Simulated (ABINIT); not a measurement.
# How the form of the self-energy moves the gap of CsCu2I3 (Cmcm)

Aim: compare treatments of exchange, screening and correlation for the gap of CsCu2I3 (Cmcm).

Method: LDA and many-body steps on it, plane waves, in ABINIT 10.8.3.

This is a report of a sequence of runs, with most program output left out.

**1. Starting point**

The structure is orthorhombic, space group Cmcm (No. 63). Conventional cell: a = 10.548 Å, b = 13.172 Å, c = 6.097 Å, α = 90.00°, β = 90.00°, γ = 90.00°. Cs has 10 I at 3.88 to 4.47 Å nearest. Nearest to Cu lie 4 I at 2.60 to 2.70 Å. Nearest to I lie 4 Cu at 2.70 Å and 2 Cs at 4.09 Å. Nearest to I lie 2 Cu at 2.60 Å and 4 Cs at 3.88 to 4.47 Å. Farther neighbours and most contacts between anions are not listed.

The cell and positions come from the Crystallography Open Database and are kept as given unless a step says otherwise. Spin-orbit coupling is left out unless a step names it.

**2. Empty states on the mesh, 2×2×2 mesh, 332 bands**

This step: ABINIT 10.8.3; DFT, LDA, plane waves, norm-conserving pseudopotentials.

The sums over transitions need many empty states on a uniform mesh; this step solves for them.

run.abi reads:

```
acell 3*1.0 Angstrom
rprim 
  5.273950000000 -6.586250000000 0.000000000000
  5.273950000000 6.586250000000 0.000000000000
  0.000000000000 0.000000000000 6.097180000000
ntypat 3
znucl 55 29 53
natom 12
typat 1 1 2 2 2 2 3 3 3 3 3 3
xred 
  0.327800000000 0.672200000000 0.250000000000
  0.672200000000 0.327800000000 0.750000000000
  0.851000000000 0.851000000000 0.000000000000
  0.149000000000 0.149000000000 0.500000000000
  0.149000000000 0.149000000000 0.000000000000
  0.851000000000 0.851000000000 0.500000000000
  0.879600000000 0.120400000000 0.250000000000
  0.120400000000 0.879600000000 0.750000000000
  0.836000000000 0.598000000000 0.250000000000
  0.164000000000 0.402000000000 0.750000000000
  0.598000000000 0.836000000000 0.750000000000
  0.402000000000 0.164000000000 0.250000000000
pp_dirpath "pseudos"
pseudos "Cs.upf, Cu.upf, I.upf"
ecut 38
ngkpt 2 2 2
nshiftk 1
shiftk 0 0 0
kptopt 1
chksymbreak 0
iscf -2
irdden 1
istwfk *1
nband 332
nbdbuf 30
tolwfr 1e-09
nstep 60
prtvol 0
indata_prefix "in"
outdata_prefix "out"
tmpdata_prefix "tmp"
```

Launch:

```console
$ OMP_NUM_THREADS=1 mpirun -n 4 abinit run.abi > log
```

Wall time 31 min (4 MPI ranks of Arm Neoverse V1, shared host); peak memory 1.6 GiB; 2.1 h of CPU time.

Numbers from this step:

```yaml
gap: 1.748 eV
k_of_the_valence_top: 0, 0, 0
k_of_the_conduction_bottom: 0, 0, 0
least_direct_gap: 1.748 eV
k_points_computed: 6
lowest_point_of_the_top_converged_band_above_the_valence_top: 33.27 eV
```

On this mesh the gap is 1.748 eV.

The density comes from a self-consistent run that is not shown.

**3. Screening, 2×2×2 mesh, 163 bands, screening to 98 eV**

The RPA dielectric matrix is built and inverted for each q.

This step: RPA screening on LDA, plane waves, norm-conserving pseudopotentials.

run.abi, as its differences from that of step 2:

```diff
@@ -30,10 +30,11 @@
 chksymbreak 0
-iscf -2
-irdden 1
 istwfk *1
-nband 332
-nbdbuf 30
-tolwfr 1e-09
-nstep 60
-prtvol 0
+occopt 1
+irdwfk 1
+optdriver 3
+nband 163
+ecuteps 3.6
+inclvkb 2
+awtr 1
+symchi 1
 indata_prefix "in"
```

Run time: 16 min. Hardware: 4 MPI ranks; peak memory 11 GiB.

This step gave:

| Property | Result |
| --- | --- |
| ε∞ with local fields, on this mesh, along the program's q direction | 4.797 |
| the same without local fields | 5.575 |
| plasma frequency | 21.04 eV |
| plane waves in the screening matrix | 923 |

Local fields lower ε∞ by 14 %. On a Γ-centred mesh this coarse the value itself is usually too large, while a short band sum pulls it down.

**4. G0W0, Godby-Needs plasmon pole**

The self-energy is evaluated for the states that the input lists, and the levels follow from it, in one-shot runs by the linearised quasiparticle equation.

This step: G0W0 on LDA, plane waves, norm-conserving pseudopotentials.

run.abi, as its differences from that of step 3:

```diff
@@ -33,8 +33,15 @@
 irdwfk 1
-optdriver 3
+optdriver 4
 nband 163
+gwcalctyp 0
+ecutsigx 38
+symsigma 1
+nkptgw 1
+kptgw 
+  0.0000000000 0.0000000000 0.0000000000
+bdgw 
+  67 70
 ecuteps 3.6
-inclvkb 2
-awtr 1
-symchi 1
+irdscr 1
+ppmodel 1
 indata_prefix "in"
```

The job ended after 53 s (4 MPI ranks; peak memory 5.9 GiB).

Numbers from this step:

```yaml
g0w0_gap_on_the_points_computed: 3.390 eV
starting_gap_on_the_mesh: 1.748 eV
k_of_the_valence_top: 0, 0, 0
k_of_the_conduction_bottom: 0, 0, 0
z_at_the_valence_top: 0.739
z_at_the_conduction_bottom: 0.832
least_direct_g0w0_gap_on_the_computed_points: 3.390 eV
```

The gap on the mesh goes from 1.75 eV to 3.39 eV, a correction of +1.64 eV.

**5. G0W0, Engel-Farid plasmon pole**

run.abi, as its differences from that of step 4:

```diff
@@ -45,3 +45,3 @@
 irdscr 1
-ppmodel 1
+ppmodel 4
 indata_prefix "in"
```

The job ended after 66 s (4 MPI ranks; peak memory 5.3 GiB; 4.4 min of CPU time).

Numbers from this step:

- G0W0 gap on the points computed: 3.296 eV
- starting gap on the mesh: 1.748 eV
- k of the valence top: 0, 0, 0
- k of the conduction bottom: 0, 0, 0
- Z at the valence top: 0.785
- Z at the conduction bottom: 0.848
- least direct G0W0 gap on the computed points: 3.296 eV

Against G0W0 in ABINIT (2×2×2 mesh, 163 bands, screening to 98 eV, Godby-Needs plasmon pole), the gap moves by −0.094 eV.

**6. G0W0, von der Linden-Horsch plasmon pole**

run.abi, as its differences from that of step 5:

```diff
@@ -45,3 +45,3 @@
 irdscr 1
-ppmodel 4
+ppmodel 3
 indata_prefix "in"
```

Run time: 64 s. Hardware: 4 MPI ranks; peak memory 5.3 GiB.

This step gave:

| Quantity | Value |
| --- | --- |
| G0W0 gap on the points computed | 3.271 eV |
| starting gap on the mesh | 1.748 eV |
| k of the valence top | 0, 0, 0 |
| k of the conduction bottom | 0, 0, 0 |
| least direct G0W0 gap on the computed points | 3.271 eV |

Against G0W0 in ABINIT (2×2×2 mesh, 163 bands, screening to 98 eV, Godby-Needs plasmon pole), the gap moves by −0.119 eV.

**7. One-shot Hartree-Fock**

This step: one-shot Hartree-Fock on LDA, plane waves, norm-conserving pseudopotentials.

run.abi, as its differences from that of step 6:

```diff
@@ -34,4 +34,4 @@
 optdriver 4
-nband 163
-gwcalctyp 0
+nband 72
+gwcalctyp 5
 ecutsigx 38
@@ -43,5 +43,4 @@
   67 70
-ecuteps 3.6
-irdscr 1
-ppmodel 3
+ixc_sigma 40
+fftgw 31
 indata_prefix "in"
```

Wall time 14 s (4 MPI ranks); peak memory 4.3 GiB; 56 s of CPU time.

This step gave:

* quasiparticle gap on the points computed: 11.10 eV
* starting gap on the mesh: 1.748 eV
* k of the valence top: 0, 0, 0
* k of the conduction bottom: 0, 0, 0
* least direct quasiparticle gap on the computed points: 11.10 eV

Against G0W0 in ABINIT (2×2×2 mesh, 163 bands, screening to 98 eV, Godby-Needs plasmon pole), the gap moves by +7.709 eV.

**8. The runs together**

Times are wall times on 4 MPI ranks of Arm Neoverse V1, shared host, good to a factor of about two. A run's time includes the screening step that it read.

```csv
run,mesh,bands,screening cutoff (eV),DFT gap (eV),gap on the mesh (eV),direct (eV),ε∞ used,time
"G0W0, Godby-Needs plasmon pole",2×2×2,163,98,1.748,3.390,3.390,4.80,17 min
"G0W0, Engel-Farid plasmon pole",2×2×2,163,98,1.748,3.296,3.296,4.80,17 min
"G0W0, von der Linden-Horsch plasmon pole",2×2×2,163,98,1.748,3.271,3.271,4.80,17 min
one-shot Hartree-Fock,2×2×2,-,-,1.748,11.099,11.099,-,14 s
```

**9. Outcome**

```
G0W0, Godby-Needs plasmon pole           : 3.390 eV
G0W0, Engel-Farid plasmon pole           : 3.296 eV
G0W0, von der Linden-Horsch plasmon pole : 3.271 eV
one-shot Hartree-Fock                    : 11.099 eV
known limits                             : not at the basis limit; d shell near the gap, gap tends to lie low; no spin-orbit coupling; coarse k mesh
```

What this shows: G0W0, Engel-Farid plasmon pole: −0.094 eV against G0W0, Godby-Needs plasmon pole. G0W0, von der Linden-Horsch plasmon pole: −0.119 eV against G0W0, Godby-Needs plasmon pole. One-shot Hartree-Fock: +7.709 eV against G0W0, Godby-Needs plasmon pole. Bare exchange alone opens the gap to 11.10 eV; against G0W0, correlation takes back 7.71 eV. Bands and cutoff are finite, so the gap is not at the basis limit. The miss can reach some tenths of an eV and take either sign; the mesh is an error of its own. In the G0W0 runs levels were corrected at 1 k point alone, so a gap called «on the mesh» is the least over those, and an edge elsewhere would be missed. The 2×2×2 mesh is coarse for this cell, which bears on the long-range parts of exchange and screening. A d shell, filled or nearly so, lies near the gap. One-shot GW converges very slowly in bands there, not always from below, and on a semilocal start the gap tends to come out low; starts rich in exact exchange can overshoot instead. The many-body steps are scalar-relativistic: spin-orbit coupling is not in them.

[Paths, hosts, dates, memory and timing lines, banners, echoed tables and standing remarks are left out of the program output.]

[Logs are printed without paths, hosts, clocks, repeated set-up lines and the standing remarks that a program may print on its own settings, such as how far it seeks lower states.]

[Runs of the session that timed out or met a known fault of the program may be left out.]

[Hosts, paths, dates, database ids (printed as entryN), source tags and the programs' standing remarks are cut or masked in the printed files.]

[G0W0 gaps are taken among the corrected bands and points alone; a level outside them can change the order at an edge.]

[Where the unnamed code stands beside ABINIT at settings called matched, ABINIT's density can come from a denser mesh and the files from another edition; pairs whose starting gaps differed by over 0.03 eV were left out, so agreement reads better than it is.]
